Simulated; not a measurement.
## Li3ClO (Pm-3m): heat capacity C_V against temperature, fitted and tested on a withheld row

System: Li3ClO (Pm-3m), 3 Li, 1 Cl and 1 O in the cell. Cell as run: a = 3.840, b = 3.840, c = 3.840 Å, angles 90.0, 90.0, 90.0°, 5 atoms. From the study “Li3ClO (Pm-3m): phonons and vibrational spectra”.

Method: DFT PBEsol, scalar-relativistic, plane waves, PAW. Settings shared by all rows: cutoff 420 eV, 6×6×6 k-mesh, 2×2×2 q-mesh, fixed occupations. Without the field, the optical modes at Γ span 151 to 558 cm⁻¹. With the macroscopic field of the longitudinal modes the top of the zone-centre spectrum lies at 650 cm⁻¹, against 558 cm⁻¹ without it. The q mesh stands for a supercell only 7.7 Å across, so branches between the solved wavevectors are rough. These are harmonic frequencies at zero temperature: anharmonic shifts, linewidths and thermal expansion are left out.

Harmonic thermodynamic functions per atom, from the density of states. Interpolated from a 2×2×2 q mesh, rough between the solved points.

Computed values, one withheld:

```csv
temperature (K),heat capacity C_V (J/mol-atom/K)
0,0.00
50,3.27
100,9.13
200,16.66
300,20.30
400,22.06
500,23.01
600,23.56
700,23.91
800,?
900,24.31
1000,24.42
```

**Question.** What heat capacity C_V should the row at temperature = 800 K hold? Fit a suitable law to the other rows.

**Law.** At high temperature the harmonic heat capacity approaches 3R as C_V = 3R (1 − Θ²/20T² + b/T⁴), a parabola in 1/T², with Θ the second-moment Debye temperature. Only rows above 0.85 × 3R are used. In symbols, C_V = c0 + c1 w + c2 w², w = 10⁴/T², with heat capacity C_V in J/mol-atom/K.

**Fit.** Least squares on 6 rows gives c0 = 24.933, c1 = -52.0248 and c2 = 97.0586.

```csv
temperature (K),w,computed,fit,computed − fit
400,0.0625,22.06,22.061,-0.001
500,0.04,23.01,23.007,0.003
600,0.027778,23.56,23.563,-0.003
700,0.020408,23.91,23.912,-0.002
900,0.012346,24.31,24.306,0.004
1000,0.01,24.42,24.422,-0.002
```

The intercept, 24.93, stands against 3R = 24.94 J/(mol K). From the linear term, Θ = √(−20 × 10⁴ c1 / c0) = 646 K.

**Prediction.** At temperature = 800 K, w = 0.015625, so the law predicts 24.144 J/mol-atom/K. The computed value is 24.14 J/mol-atom/K, within one unit of its last digit of the prediction. The row lies between fitted rows, so this is an interpolation. The miss is of the size of the rounding of the printed values.

Cost of the run (DFPT phonons, PBEsol, Li3ClO, 5 atoms, k-mesh 6×6×6, cutoff 420 eV, q-mesh 2×2×2): 32 s of wall time on 4 threads of Arm Neoverse V2, shared host.

[Logs are printed without paths, hosts, clocks, repeated set-up lines and the standing remarks that a program may print on its own settings, such as how far it seeks lower states.]

[Hosts, paths, dates, database ids (printed as entryN), source tags and the programs' standing remarks are cut or masked in the printed files.]
